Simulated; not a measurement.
# P_C (−1) in a 54-atom cell of SiC (F-43m), part 2 of 2

Aim: the structure, spin and electronic states of P_C in SiC (F-43m) with charge −1. The model is a cell of 54 host atoms with 1 C taken out and 1 P put in.

Plane-wave PAW DFT, r2SCAN; relaxation and single points of a defect supercell at fixed charge in a uniform background.

So far: The structure; Geometry, r2SCAN.

**3. Levels and charges at this geometry**

Level of this step: plane-wave PAW DFT, r2SCAN; single point of a charged defect supercell on the structure relaxed with r2SCAN; PAW set soft_1.

This run also reports how far each state near the gap is spread.

qm1.point/input.yaml reads:

```yaml
crystal:
  checkpoint: "../qm1.relax.run"
  host: checkpoint
total_charge: -1
basis:
  ecutwfc: 500
  xc_grid: 2
hamiltonian:
  xc: r2scan
  pseudopotentials: { kind: paw, paw: { folder: soft_1 } }
kpoints:
  mp_grid: { grid: [2, 2, 2], shift: [0.5, 0.5, 0.5] }
scf:
  occupations: { method: fixed }
  max_iter: 60
output:
  forces: true
  eigenvalues: true
  charged_corrections:
    epsilon: 7.06
    static_epsilon: 10.43
    defect_position: [0.416667, 0.416667, 0.416667]
  eigenstates: { localisation: true }
  populations: true
  band_densities: [{ bands: [v1, v1] }, { bands: [c1, c1] }]
  write_density: true
  write_potential: true
  volumetric_format: npy
checkpoint:
  read: "../qm1.relax.run"
  write: "../qm1.point.run"
  compress: false
  write_wavefunctions: false
  write_every: 100000
```

The run is started by

```console
$ dft run input.yaml --threads 4 --pin off --max-ram 7536MiB --backend cpu --events-out ev --progress --plain --runs-dir out
```

Numbers of over 12 decimals in the logs are rounded to 6 here.

The log of the run:

```text
[...]
crystal.checkpoint: the structure is that of <dir>, a `relax` run, at its step 5: its result, under r2scan at a charge of -1 e; 54 atoms read, 0 with a starting moment; crystal.structure_sha256 for this input is
[...]
Crystal: 54 atoms, lattice volume = 558.142 Å³
Basis set: ecut = 500 eV, 14163 PW (Γ), exchange–correlation on 144×144×144 points (8 copies of the dense FFT grid, shifted against one another)
Bands: 163, of which v1, the nominal top of the filled ones, is band 109 counted from 1 (108 counted from 0)
Symmetry: 1 space group operations
[...]
k-points: 4 of 8 (time reversal used)
[...]
SCF iter   1: F=—  HF=-24558.817268 eV  |F-HF|=—  |Δ(HF+E_count)|=         —  Δρ=7.08e-7  dr2=3.10e-9  dr2_τ=7.40e-11  ethr=4.50e-12  ⟨swp⟩=3.0  Hψ=1527  notcnv=0
[...]
SCF iter   2: F=-24558.817268 eV  HF=-24558.817268 eV  |F-HF|=7.46e-10  |Δ(HF+E_count)|=   1.18e-9  Δρ=4.58e-7  dr2=1.23e-9  dr2_τ=1.30e-11  ethr=1.42e-12  ⟨swp⟩=7.8  Hψ=3101  notcnv=0
SCF 1 converged in 2 iterations: F = -24558.817268 eV  dr2 = 1.23e-9
[...]
SCF converged after 2 iterations
Free energy (F): -24558.817268 eV
[...]
Internal energy: -24558.817268 eV  (E = F + TS)
E sigma→0 (E₀):  -24558.817268 eV
Fermi energy:    12.062011 eV
[...]
--- Forces (eV/Å), atoms counted from 1 ---
  atom   1  Si     0.00029560     0.00186478     0.00064879
  atom   2  C      0.00004326     0.00426066    -0.00302511
  [... 9 atoms left out ...]
  atom  12  C      0.00324992     0.00614533     0.00168614
  [... 3 atoms left out ...]
  atom  16  C     -0.00395601     0.00068161     0.00232612
  [... 7 atoms left out ...]
  atom  24  C      0.00599159    -0.00262085     0.00749387
  [... 2 atoms left out ...]
  atom  27  Si    -0.01240516    -0.01381446    -0.01609929
  atom  28  P      0.00181985     0.01972167     0.00289162
  atom  29  Si    -0.01634992    -0.00280602     0.01121995
  atom  30  C      0.00026319    -0.01009510    -0.00642361
  [... 2 atoms left out ...]
  atom  33  Si     0.01426791    -0.00810916     0.01101756
  atom  34  C     -0.00697736     0.00063515    -0.00533611
  [... 10 atoms left out ...]
  atom  45  Si     0.01365444    -0.00047283    -0.01286038
  [... 9 atoms left out ...]
  max |Σ_I F_I| component: 3.69e-3 eV/Å
--- Charged-cell corrections in eV (Makov–Payne, q = -1.000 e, ε = 7.060 of the electrons, 10.430 with the ions) ---
[...]
E_corr1          = +0.357746  (monopole, q²α_M/2εL)
  F Makov-Payne    = n/a  (the rows are of the electrons' constant alone; dft place-levels tells what screens the charge)
[...]
--- Band table (eV) ---
[...]
[... further k-points left out ...]
--- Löwdin populations: 54 sites ---
  site symbol       q [e]
     0     Si      2.9739
     1      C      4.9948
  [... 9 atoms left out ...]
    11      C      4.9859
  [... 3 atoms left out ...]
    15      C      4.9859
  [... 7 atoms left out ...]
    23      C      4.9859
  [... 2 atoms left out ...]
    26     Si      3.1141
    27      P      5.0916
    28     Si      3.1088
    29      C      4.9906
  [... 2 atoms left out ...]
    32     Si      3.1086
    33      C      4.9906
  [... 10 atoms left out ...]
    44     Si      3.1087
  [... 9 atoms left out ...]
  spilling = 0.011513 (of n_electrons = 218.000000)
--- Band densities, each state counted as filled ---
  window                                       electrons  max residual (eV)  cut levels
  bands: [v1, v1]                               2.000000             3.3e-9           0
  bands: [c1, c1]                               2.000000             2.8e-4           0
```

The job ended after 11 s (4 threads of Intel Xeon 6975P-C (Granite Rapids), shared host; peak memory 2.4 GiB; 40 s of CPU time).

States next to the filling edge at the first k-point, on the run's own zero (eigenstates.tsv). The participation number counts the atoms that a state is spread over, of 54; bands count from 0.

```csv
spin,band,energy (eV),occupation,participation,largest share on,share
both,103,8.820,2.00,28.2,P28,0.09
both,104,8.953,2.00,33.3,P28,0.07
both,105,8.953,2.00,33.2,P28,0.07
both,106,9.454,2.00,35.3,P28,0.06
both,107,9.454,2.00,35.1,P28,0.07
both,108,12.062,2.00,45.1,Si27,0.05
both,109,12.255,0.00,48.3,Si7,0.04
both,110,12.258,0.00,48.3,Si33,0.04
both,111,12.953,0.00,48.7,Si5,0.03
both,112,12.977,0.00,43.9,P28,0.05
both,113,12.980,0.00,44.1,P28,0.05
```

Under r2SCAN at the first k-point of a 2×2×2 shifted mesh, the highest filled state is spread over 45 of 54 atoms, and the lowest empty one, 0.19 eV above it, is spread over 48 of 54 atoms.

Valence electrons by atom (Löwdin), nearest atoms first, with the excess over far atoms of the same element, which can also hold differences between inequivalent host sites (the log counts sites from 0):

```csv
atom,distance from the centre (Å),electrons,excess
P28,0.01,5.092,-
Si33,2.13,3.109,0.137
Si29,2.13,3.109,0.137
Si45,2.14,3.109,0.137
Si27,2.15,3.114,0.142
C12,3.11,4.986,-0.001
C16,3.11,4.986,-0.001
C30,3.11,4.991,0.004
```

Smooth density of the highest filled band in the ac plane at fractional y = 0.417, through the centre, with atoms of C and P within 0.45 Å of it.

Ten steps, logarithmic in the rise over the least value, from '_' (0.51 × 1e-3 Å⁻³) to '@' (8.76 × 1e-3 Å⁻³), each cell a mean:
```
@@%%++--++##%%%%%%##**++==++##@@@@@@##==----++##@@@@
%%##==::==**######**==::__--**##%%%%**==....--++##%%
##**==--++**********++::__::==******==--------==++**
**##**==++**++==++##%%##==----==++++******++==----==
**%%%%##++++++--++%%@@@@##==::::==**##%%%%##++--..--
**%%@@@@##==--::++%%@@@@%%**::..::**%%%%@@%%++--::--
**##%%@@%%**++++**%%@@%%##**++**++==##%%%%##++==++**
##****##%%####%%########****##%%%%##++**####++**%%%%
@@##====**##%%%%%%**++==--++##@@@@@@**--==++++##%%@@
@@##==::==**######**--__::==**%%@@@@##--..--++**%%@@
%%**==::--==++******++======++**####**==..::==++**##
####++==------++##%%%%%%##++++==++++****++--::::--++
##%%%%##++--__==##%%%%@@@@##==::::++##%%%%**--____==
%%@@@@@@%%++::==##%%**##@@%%++__--**%%@@@@@@**::::++
%%@@@@@@@@##**++##@@%%##%%%%**--==**%%@@@@@@##++++**
####%%%%##########%%@@%%%%%%****######%%%%%%****####
##++----==++##%%####**####****##%%%%**========**%%%%
%%++::==++****######++::--==++##%%%%##----==++**%%%%
%%**==++**####****##**==..--==**####**====******##%%
%%%%**==**##**++++%%%%##==----==**##%%**++++**++++**
##@@@@##==++++--++%%@@@@**--::--==##%%@@%%++====::--
##@@@@@@##==--..++@@@@@@%%++--==--++##%%@@##==--==++
%%@@@@@@%%##++==++%%@@@@%%##**##******##%%%%****####
@@%%%%##%%%%%%%%####%%%%######%%@@%%******##**##%%@@
```
Columns run along a (9.2 Å), rows up along c (9.2 Å). Atoms in or near the plane, at fractional coordinates: C at (0.08, 0.08), C at (0.08, 0.42), C at (0.08, 0.75), C at (0.42, 0.08), P at (0.42, 0.42), C at (0.42, 0.75), C at (0.75, 0.08), C at (0.75, 0.42), C at (0.75, 0.75).

Smooth density of the lowest empty band in the ac plane at fractional y = 0.417, through the centre, with atoms of C and P within 0.45 Å of it.

Ten steps, logarithmic in the rise over the least value, from '_' (0.04 × 1e-2 Å⁻³) to '@' (1.32 × 1e-2 Å⁻³), each cell a mean:
```
@@%%**====++**%%%%####********##%%%%##******++++##@@
%%##**++--::--++####**++==----==**####**++++==::==##
##**++++++++----**##**++==--::__..--==++++++==----++
####**==++++++++##%%%%**--------==++++======++++==++
##%%%%**==++++++##@@@@%%++--====++##%%##**====++++**
##%%@@%%**++++++**@@@@%%**==++++++**##%%##**==++****
**##%%@@%%****++++##@@@@##++**##**==++##%%##==++****
##**######****####**##%%##++++##%%**--++####==++##%%
%%##++++++==++##%%######**==--**%%%%**++++++----##%%
%%##**++==::__++######****==::--**####**++==::__++%%
####**++====--==**####****++==::--++****++==--..--**
####++--====++**##%%##****++++====++++++==--------**
%%%%##++====++##%%%%##************######**==--====**
%%@@@@@@##******%%%%**++**##******##@@%%%%##**++++**
%%@@@@@@@@%%######%%%%##############%%@@@@@@##****##
####%%%%%%%%%%%%####%%%%%%%%########**##%%@@########
%%**++++++++**%%%%######%%##****####**++****++++##%%
%%##**++++==--**%%%%##******==::++##**++++++==::++##
####********++--**%%##++++++==..::****++++**++==--**
####**==******==**%%%%**======--==**##**====++++--==
##%%##==--****++**@@@@%%==--==++==##%%@@##====++==--
##%%%%%%**++**++**%%@@%%**==++**++**%%@@@@##++++****
##%%%%%%%%####****%%@@@@%%########**##%%%%%%########
%%%%########%%%%####%%%%%%####%%%%##**##########%%@@
```
Columns run along a (9.2 Å), rows up along c (9.2 Å). Atoms in or near the plane, at fractional coordinates: C at (0.08, 0.08), C at (0.08, 0.42), C at (0.08, 0.75), C at (0.42, 0.08), P at (0.42, 0.42), C at (0.42, 0.75), C at (0.75, 0.08), C at (0.75, 0.42), C at (0.75, 0.75).

Valence density in the ac plane at fractional y = 0.417, through the centre, with atoms of C and P within 0.45 Å of it. It is the smooth field of the valence electrons, not physical close to the nuclei.

Values in e/Å³, 13 rows by 16 columns, each cell a mean:
```
0.4 0.4 0.4 0.4 0.3 0.3 0.4 0.4 0.4 0.3 0.3 0.4 0.4 0.4 0.4 0.3
0.7 0.5 0.2 0.1 0.3 0.6 0.6 0.2 0.1 0.2 0.5 0.7 0.3 0.1 0.1 0.4
1.3 1.4 0.6 0.2 0.3 1.0 1.5 1.0 0.3 0.2 0.6 1.4 1.2 0.4 0.2 0.4
1.0 1.5 1.3 0.6 0.3 0.7 1.4 1.5 0.8 0.4 0.5 1.3 1.6 1.1 0.5 0.4
0.4 0.6 0.6 0.4 0.3 0.4 0.5 0.6 0.5 0.4 0.3 0.5 0.6 0.6 0.5 0.3
0.5 0.3 0.1 0.1 0.3 0.6 0.4 0.2 0.1 0.2 0.4 0.5 0.3 0.1 0.2 0.4
1.2 1.0 0.3 0.1 0.3 0.7 0.7 0.5 0.2 0.2 0.6 1.2 0.9 0.3 0.1 0.4
1.3 1.6 1.2 0.4 0.3 0.7 0.4 0.5 0.6 0.3 0.5 1.4 1.6 1.0 0.4 0.4
0.6 1.0 0.9 0.6 0.4 0.5 0.7 0.6 0.7 0.5 0.4 0.7 1.0 0.9 0.5 0.3
0.4 0.3 0.2 0.3 0.3 0.4 0.3 0.3 0.2 0.3 0.4 0.4 0.3 0.2 0.3 0.3
0.9 0.7 0.2 0.1 0.3 0.7 0.8 0.3 0.1 0.2 0.5 0.9 0.5 0.2 0.1 0.4
1.3 1.6 0.9 0.3 0.3 0.9 1.6 1.2 0.4 0.2 0.6 1.5 1.5 0.7 0.2 0.4
0.8 1.3 1.3 0.7 0.4 0.6 1.3 1.4 0.9 0.4 0.4 1.0 1.4 1.2 0.5 0.4
```
Columns run along a (9.2 Å), rows up along c (9.2 Å). Atoms in or near the plane, at fractional coordinates: C at (0.08, 0.08), C at (0.08, 0.42), C at (0.08, 0.75), C at (0.42, 0.08), P at (0.42, 0.42), C at (0.42, 0.75), C at (0.75, 0.08), C at (0.75, 0.42), C at (0.75, 0.75).

From the caveats of place-levels on the r2SCAN run of this state at a 2×2×2 shifted mesh, each cut to its opening words:

- charge −1: it parts from the run at its places by a charge that spreads by about 2.8 Å along one vector (1.3 Å or more is wide), by its potential at epsilon 7.06, taken [...]
- charge −1: a band-filling correction moves a carrier to the host's band edge, which changes its energy by -0.761 eV

**4. Outcome**

| Item | Value |
| --- | --- |
| charge | −1 |
| total moment | none, the run has no spin polarisation |
| energy gained in the first finished relaxation of this state as set up | 6.91 eV, from the randomly displaced start |
| largest displacement from the ideal sites | 0.26 Å |
| neighbours of P28 | Si 2.13, Si 2.14, Si 2.14, Si 2.14, C 3.11, C 3.11, C 3.11, C 3.11, C 3.11, C 3.11, C 3.11, C 3.11, C 3.12, C 3.12 Å |
| move of P28 off its site | 0.01 Å |
| highest filled state at the first k-point | spread over 45 of 54 atoms |
| lowest empty state at the first k-point | 0.19 eV above it, spread over 48 of 54 atoms |

At charge −1 the cell relaxes by 6.91 eV from its start (a figure that depends in part on that start) in its first finished relaxation; after the last one (r2SCAN) atoms stand up to 0.26 Å from the ideal sites; at the first k-point the highest filled state is spread over 45 of 54 atoms and the lowest empty one lies 0.19 eV above it. place-levels (r2SCAN) holds charge −1 at 0 μB (lowest) and 2 μB (0.79 eV over the lowest), and puts (0/−1) at 1.75 eV (with band filling) (no change of the lowest state) above the valence top, with a gap of 1.71 eV. The energy fell by 6.908 eV from the randomly displaced start; against the sites as typed, Si27 ends farthest off, by 0.26 Å, once the mean shift is taken out. Against a neutral run at the same places, place-levels reads the difference in charge as wide (2.82 Å where it is widest against the cell, wide from 1.31 Å); the carrier so read can be that of either run. Under r2SCAN at a 2×2×2 shifted mesh, the place-levels run that reads this state adds a band-filling term of -0.76 eV, which it does where it finds carriers beyond a band edge of the host. What this leaves open: r2SCAN makes the gap too small and tends to spread out bound carriers.

[Logs are printed without paths, hosts, clocks, repeated set-up lines and the standing remarks that a program may print on its own settings, such as how far it seeks lower states.]

[Hosts, paths, dates, database ids (printed as entryN), source tags and the programs' standing remarks are cut or masked in the printed files.]

[A defect's name tells the site on which it was built; relaxed atoms can leave that site.]

[For some hosts the program warned that the k-mesh of the response run may be too coarse for force constants and the static dielectric constant; such warnings are not shown here.]
